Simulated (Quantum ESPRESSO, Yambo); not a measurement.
# Excitons of CaS (Oldhamite): kernels and approximations, part 4 of 5

Aim: the absorption spectrum of CaS (Oldhamite) with electron-hole interaction, and what each part of the kernel does.

Quantum ESPRESSO 7.5 and Yambo 5.3.0; PBE and many-body steps on it, plane waves. Known limits of the many-body steps: not at the basis limit; coarse k mesh; bindings not settled in the k mesh.

So far. Step 16 (Triplet (no exchange term)): The lowest triplet lies at 4.781 eV; without spin-orbit coupling triplets are dark, so no spectrum is read. Step 17 (Empty states on the mesh, 10×10×10 mesh, 18 bands): On this mesh the gap is 2.353 eV.

The database entry behind the starting cell differs from later determinations by our own check (0.1 to 0.3 % short, probably kX units), so it need not match the best structure at ambient conditions.

### Step 19. k mesh (10×10×10)

This step: Bethe-Salpeter equation on PBE with a scissors shift, plane waves, norm-conserving pseudopotentials.

The input, bse12.in:

```
optics
bss
bse
em1s
dipoles
rim_cut
RandQpts= 1000000
RandGvec= 1 RL
Chimod= "HARTREE"
BSKmod= "SEX"
BSEmod= "resonant"
BSSmod= "d"
BSENGexx= 20 Ry
BSENGBlk= 4 Ry
% BSEQptR
 1 | 1 |
%
% BSEBands
 6 | 9 |
%
% BEnRange
 0 | 7 | eV
%
% BDmRange
 0.1 | 0.1 | eV
%
BEnSteps= 141
% BLongDir
 1 | 0 | 0 |
%
% BndsRnXs
 2 | 18 |
%
NGsBlkXs= 4 Ry
% LongDrXs
 1 | 1 | 1 |
%
% KfnQP_E
 1.979 | 1.0 | 1.0 |
%
WRbsWF
FFTGvecs= 30 Ry
```

Started as:

```bash
> OMP_NUM_THREADS=1 mpirun -n 4 yambo -F bse12.in -J bse12 -C bse12 > bse12.log
```

What it wrote:

```text
 Yambo, version 5.3.0

 [02] CORE Variables Setup
 =========================

  [... cell, symmetries and grids as in the set-up ...]

  [02.05] Energies & Occupations
  ==============================

  [X] === General ===
  [X] Electronic Temperature                        :  0.000000  0.000000 [eV K]
  [X] Bosonic    Temperature                        :  0.000000  0.000000 [eV K]
  [X] Finite Temperature mode                       : no
  [X] El. density                                   :  0.34814E+24 [cm-3]
[...]
[08.01.04] Independent Particles properties @q1
   ===============================================

   ==========================================================

   [BSE] Exchange components :   531
   [BSE] Correlation components :    59   331

    [08.01.05.01] Screened interaction header I/O
    =============================================

    [08.01.05.02] Main kernel loop
    ==============================

    [08.01.05.03] Wave-Function Phases
    ==================================

    [BSE] WF phases found       :  79.62101 [o/o]

   [08.01.06] BSE solver(s) @q1
   ============================

   [08.01.07] Diago Solver @q1
   ===========================

 [11] Game Over & Game summary
```

Numbers from this step:

- transitions in the window: 3000
- direct gap of the transition levels: 5.141 eV
- lowest state: 4.855 eV
- first strong exciton (over a fiftieth of the strongest listed): 4.866 eV
- binding of the lowest state below the direct gap: 0.2867 eV
- Coulomb term of one mesh cell: 0.2486 eV

The binding is 1.2 times the screened Coulomb term of one mesh cell (0.25 eV), so it is not shown settled.

The lowest state lies at 4.855 eV, 0.287 eV under the direct gap.

The window of bands is narrower than in the first exciton run, so this row is not like for like with it.

The program warns that the window of bands cuts a degenerate level, which breaks the symmetry of states and spectrum.

### Step 20. Triplet (no exchange term)

bse13.in, as its differences from bse12.in of step 19:

```diff
@@ -12,3 +12,3 @@
 BSSmod= "d"
-BSENGexx= 20 Ry
+BSENGexx= 1 RL
 BSENGBlk= 4 Ry
```

Started as:

```bash
> OMP_NUM_THREADS=1 mpirun -n 4 yambo -F bse13.in -J bse13,bse12_W -C bse13 > bse13.log
```

What it wrote:

```text
 Yambo, version 5.3.0

 [02] CORE Variables Setup
 =========================

  [... cell, symmetries and grids as in the set-up ...]

  [02.05] Energies & Occupations
  ==============================

  [X] === General ===
  [X] Electronic Temperature                        :  0.000000  0.000000 [eV K]
  [X] Bosonic    Temperature                        :  0.000000  0.000000 [eV K]
  [X] Finite Temperature mode                       : no
  [X] El. density                                   :  0.34814E+24 [cm-3]
[...]
[06] Dipoles
 ============

  [06.01] Setup: observables and procedures
  =========================================

  [WARNING] [r,Vnl^pseudo] included in position and velocity dipoles.

  [WARNING] In case H contains other non local terms, these are neglected

 [07] Static Dielectric Matrix
 =============================

    [08.01.05.02] Main kernel loop
    ==============================

    [08.01.05.03] Wave-Function Phases
    ==================================

    [BSE] WF phases found       :  79.62101 [o/o]

   [08.01.06] BSE solver(s) @q1
   ============================

   [08.01.07] Diago Solver @q1
   ===========================

 [11] Game Over & Game summary
```

The lowest triplet lies at 4.826 eV; without spin-orbit coupling triplets are dark, so no spectrum is read.

The program warns that the window of bands cuts a degenerate level, which breaks the symmetry of states and spectrum.

### Step 21. Empty states on the mesh, 12×12×12 mesh, 18 bands

This step: Quantum ESPRESSO 7.5; DFT, PBE, plane waves, norm-conserving pseudopotentials.

The input, pw.in:

```
&control
  calculation = 'nscf'
  prefix = 'x'
  outdir = 'o'
  pseudo_dir = 'pseudo'
/
&system
  ibrav = 0
  nat = 2
  ntyp = 2
  ecutwfc = 56.0
  nbnd = 18
  force_symmorphic = .true.
/
&electrons
  conv_thr = 1e-9
  electron_maxstep = 80
  diago_full_acc = .true.
  diago_thr_init = 5e-6
/
ATOMIC_SPECIES
  Ca 40.078 Ca.upf
  S 32.06 S.upf
CELL_PARAMETERS angstrom
  -0.0000000000 2.8430000000 2.8430000000
  2.8430000000 -0.0000000000 2.8430000000
  2.8430000000 2.8430000000 -0.0000000000
ATOMIC_POSITIONS crystal
  Ca 0.0000000000 0.0000000000 0.0000000000
  S 0.5000000000 0.5000000000 0.5000000000
K_POINTS automatic
  12 12 12 0 0 0
```

Started as:

```bash
> OMP_NUM_THREADS=1 mpirun -n 4 pw.x -nk 4 -in pw.in > pw.out
```

What it wrote:

```text
[banner, memory and clock lines left out]
Program PWSCF v.7.5 starts

     Atomic positions and unit cell read from directory:
     o/x.save/

     Message from routine setup:
     using ibrav=0 with symmetry is DISCOURAGED, use correct ibrav instead

     G-vector sticks info

     bravais-lattice index     =            0
     lattice parameter (alat)  =       7.5979  a.u.
     unit-cell volume          =     310.1396 (a.u.)^3
     number of atoms/cell      =            2
     number of atomic types    =            2
     number of electrons       =        16.00
[...]
k = 0.0589 0.0589-0.0589 (  2175 PWs)   bands (ev):

   -33.1248 -14.1106 -14.0999 -14.0999  -5.1966   5.7641   5.9820   5.9820
    10.2491  10.3580  10.3580  10.6449  11.0295  11.0295  17.0646  18.9824
    18.9825  18.9826

          k = 0.1179 0.1179-0.1179 (  2181 PWs)   bands (ev):

   -33.1227 -14.1423 -14.1023 -14.1023  -5.0592   5.0445   5.7211   5.7211
    10.2673  10.6413  10.6413  11.4964  11.5458  11.5458  16.9605  18.4300
    18.4302  19.1043

          k = 0.1768 0.1768-0.1768 (  2190 PWs)   bands (ev):

     [... further k-points ...]

     highest occupied, lowest unoccupied level (ev):     6.0894    8.4427

     XML data file, pseudopotentials, collected wavefunctions
```

Run time: 6.1 s. Hardware: 4 MPI ranks; peak memory 0.2 GiB; 24 s of CPU time.

This step gave:

| Item | Value |
| --- | --- |
| gap | 2.353 eV |
| k of the valence top | 0, 0, 0 |
| k of the conduction bottom | 0, -0.5, -0.5 |
| least direct gap | 3.162 eV |
| k points computed | 72 |
| lowest point of the top converged band, above the valence top | 11.58 eV |

On this mesh the gap is 2.353 eV.

### Step 22. Conversion and set-up

This step: Yambo 5.3.0; conversion and set-up on PBE, plane waves, norm-conserving pseudopotentials.

Started as:

```bash
> (cd o/x.save; p2y > p2y.log; mv SAVE ../..); yambo > setup.log
```

What it wrote:

```text
 Yambo, version 5.3.0

 [02] CORE Variables Setup
 =========================

  [02.01] Unit cells
  ==================

  Cell kind             :  FCC
  Atoms in the cell     :  Ca  S
  number of Ca atoms    :  1
  number of S  atoms    :  1

  List of atomic masses
  Mass of Ca    :  40.07800
  Mass of S     :  32.06000

  List of atomic coordinates    : [cc]
  Ca1       :  0.000000  0.000000  0.000000  order 1
  S1       :  5.372491  5.372491  5.372491  order 2

  Alat factors          :  5.372491  5.372491  5.372491 [a.u.]
  Direct lattice volume :  310.1396 [a.u.]
[...]
Q [ 2]         [rlu]: -0.96855E-17 -0.27466E-17  0.83333E-01
 Q [ 3]         [rlu]: -0.19371E-16 -0.54931E-17  0.16667
[...]
Q [ 8]         [rlu]: -0.28227E-17  0.83333E-01  0.83333E-01
 Q [ 9]         [rlu]: -0.17408E-17  0.83333E-01  0.16667
 Q [10]         [rlu]: -0.75046E-17  0.83333E-01  0.25000
     [... 38 further rows ...]
 Q [49]         [rlu]:  0.083333  0.250000  0.333333
 Q [50]         [rlu]:  0.083333  0.250000  0.416667

 Remaining 22 points informations can be written running with -fatlog

  [03.01] X indexes
  =================

   [03.01.01] Sigma indexes
   ========================

 [06] Game Over & Game summary
```

### Step 23. k mesh (12×12×12)

This step: Bethe-Salpeter equation on PBE with a scissors shift, plane waves, norm-conserving pseudopotentials.

bse15.in, as its differences from bse13.in of step 20:

```diff
@@ -12,3 +12,3 @@
 BSSmod= "d"
-BSENGexx= 1 RL
+BSENGexx= 20 Ry
 BSENGBlk= 4 Ry
```

Started as:

```bash
> OMP_NUM_THREADS=1 mpirun -n 4 yambo -F bse15.in -J bse15 -C bse15 > bse15.log
```

What it wrote:

```text
 Yambo, version 5.3.0

 [02] CORE Variables Setup
 =========================

  [... cell, symmetries and grids as in the set-up ...]

  [02.05] Energies & Occupations
  ==============================

  [X] === General ===
  [X] Electronic Temperature                        :  0.000000  0.000000 [eV K]
  [X] Bosonic    Temperature                        :  0.000000  0.000000 [eV K]
  [X] Finite Temperature mode                       : no
  [X] El. density                                   :  0.34814E+24 [cm-3]
[...]
[08.01.04] Independent Particles properties @q1
   ===============================================

   ==========================================================

   [BSE] Exchange components :   531
   [BSE] Correlation components :    59   331

    [08.01.05.01] Screened interaction header I/O
    =============================================

    [08.01.05.02] Main kernel loop
    ==============================

    [08.01.05.03] Wave-Function Phases
    ==================================

    [BSE] WF phases found       :  82.94994 [o/o]

   [08.01.06] BSE solver(s) @q1
   ============================

   [08.01.07] Diago Solver @q1
   ===========================

 [11] Game Over & Game summary
```

Numbers from this step:

```yaml
transitions_in_the_window: 5184
direct_gap_of_the_transition_levels: 5.141 eV
lowest_state: 4.874 eV
first_strong_exciton_over_a_fiftieth_of_the_strongest_listed: 4.887 eV
binding_of_the_lowest_state_below_the_direct_gap: 0.2673 eV
coulomb_term_of_one_mesh_cell: 0.2072 eV
```

The binding is 1.3 times the screened Coulomb term of one mesh cell (0.21 eV), so it is not shown settled.

The lowest state lies at 4.874 eV, 0.267 eV under the direct gap.

The window of bands is narrower than in the first exciton run, so this row is not like for like with it.

The program warns that the window of bands cuts a degenerate level, which breaks the symmetry of states and spectrum.

### Step 24. Triplet (no exchange term)

bse16.in, as its differences from bse15.in of step 23:

```diff
@@ -12,3 +12,3 @@
 BSSmod= "d"
-BSENGexx= 20 Ry
+BSENGexx= 1 RL
 BSENGBlk= 4 Ry
```

Started as:

```bash
> OMP_NUM_THREADS=1 mpirun -n 4 yambo -F bse16.in -J bse16,bse15_W -C bse16 > bse16.log
```

What it wrote:

```text
 Yambo, version 5.3.0

 [02] CORE Variables Setup
 =========================

  [... cell, symmetries and grids as in the set-up ...]

  [02.05] Energies & Occupations
  ==============================

  [X] === General ===
  [X] Electronic Temperature                        :  0.000000  0.000000 [eV K]
  [X] Bosonic    Temperature                        :  0.000000  0.000000 [eV K]
  [X] Finite Temperature mode                       : no
  [X] El. density                                   :  0.34814E+24 [cm-3]
[...]
[06] Dipoles
 ============

  [06.01] Setup: observables and procedures
  =========================================

  [WARNING] [r,Vnl^pseudo] included in position and velocity dipoles.

  [WARNING] In case H contains other non local terms, these are neglected

 [07] Static Dielectric Matrix
 =============================

    [08.01.05.02] Main kernel loop
    ==============================

    [08.01.05.03] Wave-Function Phases
    ==================================

    [BSE] WF phases found       :  82.94994 [o/o]

   [08.01.06] BSE solver(s) @q1
   ============================

   [08.01.07] Diago Solver @q1
   ===========================

 [11] Game Over & Game summary
```

The lowest triplet lies at 4.842 eV; without spin-orbit coupling triplets are dark, so no spectrum is read.

The program warns that the window of bands cuts a degenerate level, which breaks the symmetry of states and spectrum.

### Step 25. Spectrum in a wider window

The input, bse17.in:

```
optics
bss
bse
em1s
dipoles
rim_cut
RandQpts= 1000000
RandGvec= 1 RL
Chimod= "HARTREE"
BSKmod= "SEX"
BSEmod= "resonant"
BSSmod= "h"
BSENGexx= 20 Ry
BSENGBlk= 4 Ry
% BSEQptR
 1 | 1 |
%
% BSEBands
 6 | 12 |
%
% BEnRange
 0 | 10 | eV
%
% BDmRange
 0.1 | 0.1 | eV
%
BEnSteps= 101
% BLongDir
 1 | 0 | 0 |
%
% BndsRnXs
 2 | 18 |
%
NGsBlkXs= 4 Ry
% LongDrXs
 1 | 1 | 1 |
%
% KfnQP_E
 1.979 | 1.0 | 1.0 |
%
BSHayTrs= -0.02
FFTGvecs= 30 Ry
```

Started as:

```bash
> OMP_NUM_THREADS=1 mpirun -n 4 yambo -F bse17.in -J bse17,bse15_W -C bse17 > bse17.log
```

What it wrote:

```text
 Yambo, version 5.3.0

 [02] CORE Variables Setup
 =========================

  [... cell, symmetries and grids as in the set-up ...]

  [02.05] Energies & Occupations
  ==============================

  [X] === General ===
  [X] Electronic Temperature                        :  0.000000  0.000000 [eV K]
  [X] Bosonic    Temperature                        :  0.000000  0.000000 [eV K]
  [X] Finite Temperature mode                       : no
  [X] El. density                                   :  0.34814E+24 [cm-3]
[...]
============================

   [08.01.07] Haydock Solver in the optics basis @q1 using the hermitian scheme
   ============================================================================

   Accuracy (requested)      : -0.020000 [o/o]

   [WARNING] [EPS_extend] Possible inaccuracy in the EPS prolungation

   [WARNING] [EPS_extend] Possible inaccuracy in the EPS prolungation

   [WARNING] [EPS_extend] Possible inaccuracy in the EPS prolungation

[...]
[WARNING] [EPS_extend] Possible inaccuracy in the EPS prolungation

   [WARNING] [EPS_extend] Possible inaccuracy in the EPS prolungation
   Iterations                :  118

 [11] Game Over & Game summary
```

Numbers from this step:

```
transitions in the window           : 20736
direct gap of the transition levels : 5.141 eV
```

[end of part 4 of 5]

[Paths, hosts, dates, memory and timing lines, banners, echoed tables and standing remarks are left out of the program output.]

[Logs are printed without paths, hosts, clocks, repeated set-up lines and the standing remarks that a program may print on its own settings, such as how far it seeks lower states.]

[Runs of the session that timed out or met a known fault of the program may be left out.]

[Hosts, paths, dates, database ids (printed as entryN), source tags and the programs' standing remarks are cut or masked in the printed files.]
